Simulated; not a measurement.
**How many bands does the GW gap of ZrO2 (P2_1/c) need?**

Aim: see how the G0W0 gap of ZrO2 (P2_1/c) on LDA moves with empty bands and screening cutoff, and what each rung costs.

Calculated with an electronic-structure code; G0W0 on LDA, plane waves, PAW.

### Step 1. The structure

It takes space group P2_1/c (No. 14, monoclinic). Conventional cell: a = 5.149 Å, b = 5.202 Å, c = 5.323 Å, α = 90.00°, β = 99.16°, γ = 90.00°. Nearest to Zr lie 7 O at 2.05 to 2.27 Å. Nearest to O lie 4 Zr at 2.15 to 2.27 Å. O has 3 Zr at 2.05 to 2.16 Å nearest. Farther neighbours and most contacts between anions are not listed.

The cell and positions come from the Crystallography Open Database and are kept as given unless a step says otherwise.

### Step 2. 473 empty bands, screening to 130 eV

Now the one-shot GW correction: screening in the RPA, then the self-energy of the levels asked for. This step takes hard PAW files.

The input, input.yaml:

```yaml
crystal:
  lattice:
    - [5.1487, 0.0, 0.0]
    - [0.0, 5.2023, 0.0]
    - [-0.8477618041, 0.0, 5.2551587544]
  atoms:
    - { symbol: Zr, position: [0.2762, 0.0397, 0.209] }
    - { symbol: Zr, position: [0.7238, 0.5397, 0.291] }
    - { symbol: Zr, position: [0.7238, 0.9603, 0.791] }
    - { symbol: Zr, position: [0.2762, 0.4603, 0.709] }
    - { symbol: O, position: [0.449, 0.7559, 0.4792] }
    - { symbol: O, position: [0.551, 0.2559, 0.0208] }
    - { symbol: O, position: [0.551, 0.2441, 0.5208] }
    - { symbol: O, position: [0.449, 0.7441, 0.9792] }
    - { symbol: O, position: [0.0694, 0.3315, 0.3463] }
    - { symbol: O, position: [0.9306, 0.8315, 0.1537] }
    - { symbol: O, position: [0.9306, 0.6685, 0.6537] }
    - { symbol: O, position: [0.0694, 0.1685, 0.8463] }
kpoints:
  mp_grid: { grid: [4, 4, 4] }
hamiltonian:
  xc: lda
  pseudopotentials: { kind: paw, source: dft }
scf:
  occupations: { method: fixed }
gw:
  n_empty_bands: 473
  ecut_chi: 130.0
  qp_bands: [v4, c4]
  qp_kpoints: band_edges
  screening: { model: contour_deformation }
```

Command:

```bash
$ dft run input.yaml --threads 32 --pin off --max-ram 129024MiB --backend cuda --events-out ev --progress --plain --runs-dir out --devices 1 --max-vram 157GiB  # rebuilt from the run's record
```

Numbers of over 12 decimals in the logs are rounded to 6 here.

What it wrote:

```text
GPUs: using 1 of 1 available (devices: 1).
Engine: dft, aarch64-unknown-linux-gnu
Pseudopotentials: kind: paw
Pseudopotential: Zr, paw, valence charge 12, recommended cutoff 420 eV (normal), Zr.paw
Pseudopotential: O, paw, valence charge 6, recommended cutoff 930 eV (normal), O.paw
Functional definition: SPW92
  exchange = slater_x
  correlation = pw_c
[...]
Crystal: 12 atoms, lattice volume = 140.760 Å³
Basis set: ecut = 930 eV, 9099 PW (Γ)
Bands: 60, of which v1, the nominal top of the filled ones, is band 48 counted from 1 (47 counted from 0)
Symmetry: 4 space group operations
Space group: P21/c (ITA 14), of the structure as read, at distance tolerance 5.2e-5 Å
k-points: 30 of 64
Non-local potential: Zr, projectors of the file, l = 0: 3, l = 1: 3, l = 2: 3, l = 3: 2
Non-local potential: O, projectors of the file, l = 0: 2, l = 1: 2, l = 2: 1
PAW form: soft (Blöchl's): semilocal exchange-correlation on the pseudo side does not see the compensation charge
PAW frozen core: Zr, regenerated for the run's functional, and the local potential with it (the file was generated under x = pbe(κ = 0.804, μ = 0.219515), c = pbe(β = 0.066725))
PAW frozen core: O, regenerated for the run's functional, and the local potential with it (the file was generated under x = pbe(κ = 0.804, μ = 0.219515), c = pbe(β = 0.066725))
PAW one-centre angular grid: Zr, 590 points (default); XC on 64 Gauss nodes
PAW one-centre angular grid: O, 110 points (default); XC on 64 Gauss nodes
Initial density: superposition of atomic densities (chi_scale 0.1, normalization cell, long waves kept (reshape's long-wave potential 0.02 eV rms))
Initial wavefunctions: pseudopotential atomic-orbital guess
[...]
Functional: x = slater, c = lda
SCF iter   1: F=—  HF=-20778.100298 eV  |F-HF|=—  |Δ(HF+E_count)|=         —  Δρ=5.31e-2  dr2=3.58e0  ethr=3.10e-3  ⟨swp⟩=3.3  Hψ=5070  notcnv=0  defer=255
preconditioner: auto → Resta (q_TF=auto, 2.560 Å⁻¹)  ε∞=4.1  [insulator: Δε(μ)=3.510 eV  Ē_g=16.695 eV  n_scr=34 (ndim 8)  ℏωp=29.4 eV  f_vac=0.000  ε∞_Penn≈4.1]
SCF iter   2: F=—  HF=-20777.319818 eV  |F-HF|=—  |Δ(HF+E_count)|=   7.80e-1  Δρ=3.10e-2  dr2=1.11e0  ethr=3.10e-3  ⟨swp⟩=2.8  Hψ=2983  notcnv=0  defer=244
SCF iter   3: F=—  HF=-20777.102100 eV  |F-HF|=—  |Δ(HF+E_count)|=   2.18e-1  Δρ=1.73e-2  dr2=4.23e-1  ethr=1.16e-3  ⟨swp⟩=3.1  Hψ=2893  notcnv=0  defer=287
SCF iter   4: F=—  HF=-20777.013806 eV  |F-HF|=—  |Δ(HF+E_count)|=   8.83e-2  Δρ=3.88e-3  dr2=1.65e-2  ethr=4.41e-4  ⟨swp⟩=2.0  Hψ=2958  notcnv=0  defer=299
SCF iter   5: F=—  HF=-20777.013628 eV  |F-HF|=—  |Δ(HF+E_count)|=   1.78e-4  Δρ=2.00e-3  dr2=4.70e-3  ethr=1.72e-5  ⟨swp⟩=2.3  Hψ=2772  notcnv=0  defer=300
SCF iter   6: F=—  HF=-20777.012791 eV  |F-HF|=—  |Δ(HF+E_count)|=   8.37e-4  Δρ=5.77e-4  dr2=4.79e-4  ethr=4.89e-6  ⟨swp⟩=2.0  Hψ=2577  notcnv=0  defer=300
SCF iter   7: F=—  HF=-20777.012857 eV  |F-HF|=—  |Δ(HF+E_count)|=   6.52e-5  Δρ=1.51e-4  dr2=2.30e-5  ethr=4.99e-7  ⟨swp⟩=2.0  Hψ=2275  notcnv=0  defer=265
SCF iter   8: F=—  HF=-20777.012856 eV  |F-HF|=—  |Δ(HF+E_count)|=   5.29e-7  Δρ=3.32e-5  dr2=1.41e-6  ethr=2.39e-8  ⟨swp⟩=2.6  Hψ=3200  notcnv=0  defer=243
SCF iter   9: F=-20777.012856 eV  HF=-20777.012856 eV  |F-HF|=3.55e-9  |Δ(HF+E_count)|=   5.76e-8  Δρ=4.67e-6  dr2=3.00e-8  ethr=1.04e-10  ⟨swp⟩=11.5  Hψ=8485  notcnv=0
SCF 1 converged in 9 iterations: F = -20777.012856 eV  dr2 = 3.00e-8
  greatest PAW one-centre occupation: 0.955 electrons in one spin orbital (limit 2), on the Zr atom at site 3 (counted from 0), in its partial waves of l = 0
[...]
NSCF: frozen V_eff on 30 k-points, pencils in batches of 32, up to order 240
the band table was solved once the SCF had ended and its energy, with any forces and stress, was formed, with the checks that follow a solve (6689 applications of the Hamiltonian). They found nothing against the state; the energy, forces and stress were not computed again (output.eigenvalues in the input reference)
[...]
NSCF: frozen V_eff on 30 k-points
G₀W₀ screening: q 1/30
[... further progress lines ...]
[...]
NSCF: frozen V_eff on 1 k-points
[...]
NSCF: frozen V_eff on 1 k-points
SCF converged after 9 iterations
[...]
21    52     14.7419   -11.8187    -5.2851   -18.4199  0.7892    16.0798    16.0579  root
    22    45      9.2329   -25.9000     4.5281   -20.8974  0.7565     8.7556     8.7585  root
    22    46      9.2564   -25.6884     4.4683   -20.7802  0.7535     8.8140     8.8165  root
    22    47      9.4931   -25.7220     4.4878   -20.8054  0.7512     9.0619     9.0643  root
    22    48      9.9756   -25.6932     4.5059   -20.7761  0.7483     9.5623     9.5644  root
    22    49     13.6779   -11.1196    -4.9464   -17.2966  0.8018    14.9242    14.9086  root
    22    50     14.1995   -11.1060    -5.2535   -17.6440  0.7969    15.5031    15.4839  root
    22    51     14.6609   -11.4491    -5.2851   -18.0344  0.7942    15.9814    15.9611  root
    22    52     14.8236   -11.4008    -5.4742   -18.2048  0.7911    16.1763    16.1533  root
    23    45      9.1191   -25.4528     4.4877   -20.4988  0.7543     8.6500     8.6528  root
    23    46      9.1191   -25.4528     4.4877   -20.4988  0.7543     8.6500     8.6528  root
    23    47      9.5877   -25.4921     4.4969   -20.5545  0.7493     9.1443     9.1469  root
    23    48      9.5877   -25.4921     4.4969   -20.5545  0.7493     9.1443     9.1469  root
    23    49     13.8242   -11.0171    -5.0737   -17.3419  0.8007    15.0921    15.0752  root
    23    50     13.8242   -11.0171    -5.0737   -17.3419  0.8007    15.0921    15.0752  root
    23    51     14.8917   -11.8890    -5.2559   -18.4620  0.7905    16.2303    16.2087  root
    23    52     14.8917   -11.8890    -5.2559   -18.4620  0.7905    16.2303    16.2087  root
    24    45      9.2035   -25.3870     4.4756   -20.4616  0.7503     8.7509     8.7536  root
    24    46      9.4052   -25.8741     4.4404   -21.0084  0.7558     8.9777     8.9799  root
    24    47      9.4612   -25.5475     4.4575   -20.6457  0.7519     9.0143     9.0169  root
    24    48      9.7177   -25.1835     4.4807   -20.2713  0.7462     9.2837     9.2862  root
    24    49     13.9199   -11.5283    -4.8606   -17.6155  0.7981    15.1623    15.1464  root
    24    50     14.1503   -11.1232    -5.1190   -17.5030  0.7999    15.4285    15.4110  root
    24    51     14.6612   -11.3400    -5.3493   -17.9944  0.7934    15.9874    15.9663  root
[...]
29    45      9.0511   -25.4324     4.3833   -20.6000  0.7550     8.5993     8.6020  root
    29    46      9.0511   -25.4324     4.3833   -20.6000  0.7550     8.5993     8.6020  root
    29    47      9.3629   -25.7630     4.4932   -20.8209  0.7536     8.9115     8.9141  root
    29    48      9.3629   -25.7630     4.4932   -20.8209  0.7536     8.9115     8.9141  root
    29    49     14.0544   -11.0745    -5.0121   -17.3205  0.7987    15.3051    15.2883  root
    29    50     14.0544   -11.0745    -5.0121   -17.3205  0.7987    15.3051    15.2883  root
    29    51     14.6009   -10.9031    -5.3312   -17.5182  0.7974    15.9045    15.8848  root
    29    52     14.6009   -10.9031    -5.3312   -17.5182  0.7974    15.9045    15.8848  root
```

Elapsed: 38 s, on 1 × NVIDIA GB200 with 32 threads of Arm Neoverse V2, shared host; peak memory 5.9 GiB; 2.7 min of CPU time.

This step gave:

```yaml
bands_summed: 521
rpa_eps_infinity_on_this_mesh_eigenvalues: 4.860, 5.305, 5.325
plane_waves_in_the_screening_matrix: 465
q_points_in_the_mesh: 64
g0w0_gap_on_the_mesh: 5.189 eV
k_of_the_valence_top: 0, 0, 0
k_of_the_conduction_bottom: -0.5, 0, 0
starting_gap_on_the_mesh: 3.555 eV
z_at_the_valence_top: 0.7468
z_at_the_conduction_bottom: 0.8030
least_direct_g0w0_gap_on_the_computed_points: 5.267 eV
```

The gap on the mesh goes from 3.56 eV to 5.19 eV, a correction of +1.63 eV. Between the two edge states, bare exchange in place of the xc potential would open the gap by 11.11 eV, and correlation takes back 9.48 eV.

### Step 3. 972 empty bands, screening to 210 eV

Bands and screening cutoff are moved together, since each hides the error of the other.

input.yaml, as its differences from that of step 2:

```diff
@@ -26,4 +26,4 @@
 gw:
-  n_empty_bands: 473
-  ecut_chi: 130.0
+  n_empty_bands: 972
+  ecut_chi: 210.0
   qp_bands: [v4, c4]
```

What it wrote:

```text
GPUs: using 1 of 1 available (devices: 1).
[...]
Crystal: 12 atoms, lattice volume = 140.760 Å³
Basis set: ecut = 930 eV, 9099 PW (Γ)
Bands: 60, of which v1, the nominal top of the filled ones, is band 48 counted from 1 (47 counted from 0)
[... 1 set-up line as in the run before ...]
[...]
k-points: 30 of 64
[...]
SCF iter   1: F=—  HF=-20778.100298 eV  |F-HF|=—  |Δ(HF+E_count)|=         —  Δρ=5.31e-2  dr2=3.58e0  ethr=3.10e-3  ⟨swp⟩=3.3  Hψ=5070  notcnv=0  defer=255
[...]
SCF iter   9: F=-20777.012856 eV  HF=-20777.012856 eV  |F-HF|=3.55e-9  |Δ(HF+E_count)|=   5.76e-8  Δρ=4.67e-6  dr2=3.00e-8  ethr=1.04e-10  ⟨swp⟩=11.5  Hψ=8485  notcnv=0
SCF 1 converged in 9 iterations: F = -20777.012856 eV  dr2 = 3.00e-8
[...]
NSCF: frozen V_eff on 30 k-points, pencils in batches of 32, up to order 240
[...]
NSCF: frozen V_eff on 30 k-points
G₀W₀ screening: q 1/30
[... further progress lines ...]
[...]
SCF converged after 9 iterations
[...]
21    52     14.7419   -11.8187    -5.4697   -18.4199  0.7874    15.8893    15.8734  root
    22    45      9.2329   -25.9000     4.2639   -20.8974  0.7531     8.4872     8.4943  root
    22    46      9.2564   -25.6884     4.2093   -20.7802  0.7497     8.5510     8.5575  root
    22    47      9.4931   -25.7220     4.2270   -20.8054  0.7472     8.7970     8.8035  root
    22    48      9.9756   -25.6932     4.2445   -20.7761  0.7439     9.2970     9.3031  root
    22    49     13.6779   -11.1196    -5.1138   -17.2966  0.8004    14.7526    14.7411  root
    22    50     14.1995   -11.1060    -5.4221   -17.6440  0.7954    15.3296    15.3153  root
    22    51     14.6609   -11.4491    -5.4605   -18.0344  0.7926    15.8006    15.7857  root
[...]
29    49     14.0544   -11.0745    -5.1805   -17.3205  0.7972    15.1323    15.1200  root
    29    50     14.0544   -11.0745    -5.1805   -17.3205  0.7972    15.1323    15.1200  root
    29    51     14.6009   -10.9031    -5.4960   -17.5182  0.7959    15.7347    15.7200  root
    29    52     14.6009   -10.9031    -5.4960   -17.5182  0.7959    15.7347    15.7200  root
```

It took 100 s on 1 × NVIDIA GB200 with 32 threads; peak memory 9.9 GiB.

Numbers from this step:

| Quantity | Value |
| --- | --- |
| bands summed | 1020 |
| RPA ε∞ on this mesh (eigenvalues) | 4.845, 5.288, 5.304 |
| plane waves in the screening matrix | 973 |
| q-points in the mesh | 64 |
| G0W0 gap on the mesh | 5.285 eV |
| k of the valence top | 0, 0, 0 |
| k of the conduction bottom | -0.5, 0, 0 |
| starting gap on the mesh | 3.555 eV |
| Z at the valence top | 0.7423 |
| Z at the conduction bottom | 0.8016 |
| least direct G0W0 gap on the computed points | 5.359 eV |

Against the run with 4×4×4 mesh, 473 empty bands, screening to 130 eV, hard PAW files, the gap moves by +0.10 eV.

### Step 4. 1916 empty bands, screening to 330 eV

input.yaml, as its differences from that of step 3:

```diff
@@ -26,4 +26,4 @@
 gw:
-  n_empty_bands: 972
-  ecut_chi: 210.0
+  n_empty_bands: 1916
+  ecut_chi: 330.0
   qp_bands: [v4, c4]
```

What it wrote:

```text
GPUs: using 1 of 1 available (devices: 1).
[...]
Crystal: 12 atoms, lattice volume = 140.760 Å³
Basis set: ecut = 930 eV, 9099 PW (Γ)
Bands: 60, of which v1, the nominal top of the filled ones, is band 48 counted from 1 (47 counted from 0)
[... 1 set-up line as in the run before ...]
[...]
k-points: 30 of 64
[...]
22    50     14.1995   -11.1060    -5.5392   -17.6440  0.7947    15.2094    15.1981  root
    22    51     14.6609   -11.4491    -5.5839   -18.0344  0.7918    15.6739    15.6623  root
[...]
29    49     14.0544   -11.0745    -5.2983   -17.3205  0.7964    15.0117    15.0021  root
    29    50     14.0544   -11.0745    -5.2983   -17.3205  0.7964    15.0117    15.0021  root
    29    51     14.6009   -10.9031    -5.6102   -17.5182  0.7952    15.6175    15.6058  root
    29    52     14.6009   -10.9031    -5.6102   -17.5182  0.7952    15.6175    15.6058  root
[key lines of the parts left out:]
SCF converged after 9 iterations
```

It took 5 min on 1 × NVIDIA GB200 with 32 threads; peak memory 26 GiB; 19 min of CPU time.

This step gave:

* bands summed: 1964
* RPA ε∞ on this mesh (eigenvalues): 4.839, 5.281, 5.298
* plane waves in the screening matrix: 1897
* G0W0 gap on the mesh: 5.363 eV
* k of the valence top: 0, 0, 0
* k of the conduction bottom: -0.5, 0, 0
* starting gap on the mesh: 3.555 eV
* least direct G0W0 gap on the computed points: 5.434 eV

Against the run with 4×4×4 mesh, 972 empty bands, screening to 210 eV, hard PAW files, the gap moves by +0.08 eV.

### Step 5. Changing the k mesh: 6×6×6 mesh, 473 empty bands, screening to 130 eV, hard PAW files

A second mesh at equal bands and cutoff isolates the sampling error. Bands and cutoff differ from the step before, so it is read against an earlier run that matches them.

input.yaml, as its differences from that of step 4:

```diff
@@ -19,3 +19,3 @@
 kpoints:
-  mp_grid: { grid: [4, 4, 4] }
+  mp_grid: { grid: [6, 6, 6] }
 hamiltonian:
@@ -26,4 +26,4 @@
 gw:
-  n_empty_bands: 1916
-  ecut_chi: 330.0
+  n_empty_bands: 473
+  ecut_chi: 130.0
   qp_bands: [v4, c4]
```

What it wrote:

```text
GPUs: using 1 of 1 available (devices: 1).
[...]
Crystal: 12 atoms, lattice volume = 140.760 Å³
Basis set: ecut = 930 eV, 9099 PW (Γ)
Bands: 60, of which v1, the nominal top of the filled ones, is band 48 counted from 1 (47 counted from 0)
[... 1 set-up line as in the run before ...]
[...]
k-points: 80 of 216
[...]
72    50     14.1447   -11.2764    -5.0397   -17.5697  0.7996    15.4154    15.3984  root
    72    51     14.6280   -11.3409    -5.3168   -17.9570  0.7938    15.9480    15.9273  root
[...]
79    49     14.0544   -11.0807    -5.0053   -17.3205  0.7988    15.3057    15.2889  root
    79    50     14.0544   -11.0807    -5.0053   -17.3205  0.7988    15.3057    15.2889  root
    79    51     14.6010   -10.9105    -5.3233   -17.5182  0.7976    15.9050    15.8853  root
    79    52     14.6010   -10.9105    -5.3233   -17.5182  0.7976    15.9050    15.8853  root
[key lines of the parts left out:]
SCF converged after 9 iterations
```

It took 5.5 min on 1 × NVIDIA GB200 with 32 threads; peak memory 11 GiB; 20 min of CPU time.

Numbers from this step:

* bands summed: 521
* RPA ε∞ on this mesh (eigenvalues): 4.859, 5.303, 5.324
* plane waves in the screening matrix: 465
* G0W0 gap on the mesh: 5.188 eV
* k of the valence top: 0, 0, 0
* k of the conduction bottom: -0.5, 0, 0
* starting gap on the mesh: 3.555 eV
* least direct G0W0 gap on the computed points: 5.260 eV

Against the run with 4×4×4 mesh, 473 empty bands, screening to 130 eV, hard PAW files, the gap moves by −0.0002 eV.

### Step 6. Side by side

Times are wall times on 1 × NVIDIA GB200 with 32 threads of Arm Neoverse V2, shared host, good to a factor of about two.

| mesh | files | frequency | bands summed | cutoff (eV) | start (eV) | G0W0 (eV) | time | host memory (GiB) |
| --- | --- | --- | --- | --- | --- | --- | --- | --- |
| 4×4×4 | hard PAW | contour deformation | 521 | 130 | 3.555 | 5.189 | 38 s | 5.9 |
| 4×4×4 | hard PAW | contour deformation | 1020 | 210 | 3.555 | 5.285 | 100 s | 9.9 |
| 4×4×4 | hard PAW | contour deformation | 1964 | 330 | 3.555 | 5.363 | 5 min | 26 |
| 6×6×6 | hard PAW | contour deformation | 521 | 130 | 3.555 | 5.188 | 5.5 min | 11 |

The parts of the quasiparticle energy at the two band edges (eV; QP = start + Σx + Σc − Vxc):

| run | edge | start | Σx | Σc | Vxc | Z | QP |
| --- | --- | --- | --- | --- | --- | --- | --- |
| 521 bands | valence top | 10.07 | -25.64 | 4.52 | -20.72 | 0.75 | 9.66 |
| 521 bands | conduction bottom | 13.62 | -10.99 | -4.96 | -17.18 | 0.80 | 14.85 |
| 1020 bands | valence top | 10.07 | -25.64 | 4.26 | -20.72 | 0.74 | 9.40 |
| 1020 bands | conduction bottom | 13.62 | -10.99 | -5.12 | -17.18 | 0.80 | 14.69 |
| 1964 bands | valence top | 10.07 | -25.64 | 4.07 | -20.72 | 0.74 | 9.21 |
| 1964 bands | conduction bottom | 13.62 | -10.99 | -5.24 | -17.18 | 0.80 | 14.57 |

### Step 7. What came out

```json
{
  "521 bands, 130 eV": "5.189 eV",
  "1020 bands, 210 eV": "5.285 eV",
  "1964 bands, 330 eV": "5.363 eV",
  "estimated limit in bands and cutoff": "5.45 eV",
  "mesh and start": "4×4×4, LDA"
}
```

In words: A line in one over the bands through the two highest rungs gives 5.45 eV, +0.08 eV from the top rung; the pair below gives 5.39 eV, so the estimate is still climbing. The rungs stand 0.26 eV (521 bands), 0.16 eV (1020 bands) and 0.08 eV (1964 bands) from it. From 521 to 1964 bands the gap moves by +0.17 eV while the time grows 8.0-fold. Σc changes by −0.45 eV at the valence top and −0.28 eV at the conduction bottom, so the levels themselves move more than the gap between them. On the 6×6×6 mesh in place of 4×4×4 the gap differs by −0.0002 eV, of which +0.00 eV is already in the start. The cheapest rung within 0.1 eV of this estimate is that with 1964 bands (5 min). Gaps are over the mesh's points; an edge off the mesh would be missed. The many-body steps are scalar-relativistic: spin-orbit coupling is not in them.

[Paths, hosts, dates, memory and timing lines, banners, echoed tables and standing remarks are left out of the program output.]

[Logs are printed without paths, hosts, clocks, repeated set-up lines and the standing remarks that a program may print on its own settings, such as how far it seeks lower states.]

[Runs of the session that timed out or met a known fault of the program may be left out.]

[Cells called generated may have been cut or substituted from an entry of the Crystallography Open Database or the Materials Project.]

[Hosts, paths, dates, database ids (printed as entryN), source tags and the programs' standing remarks are cut or masked in the printed files.]
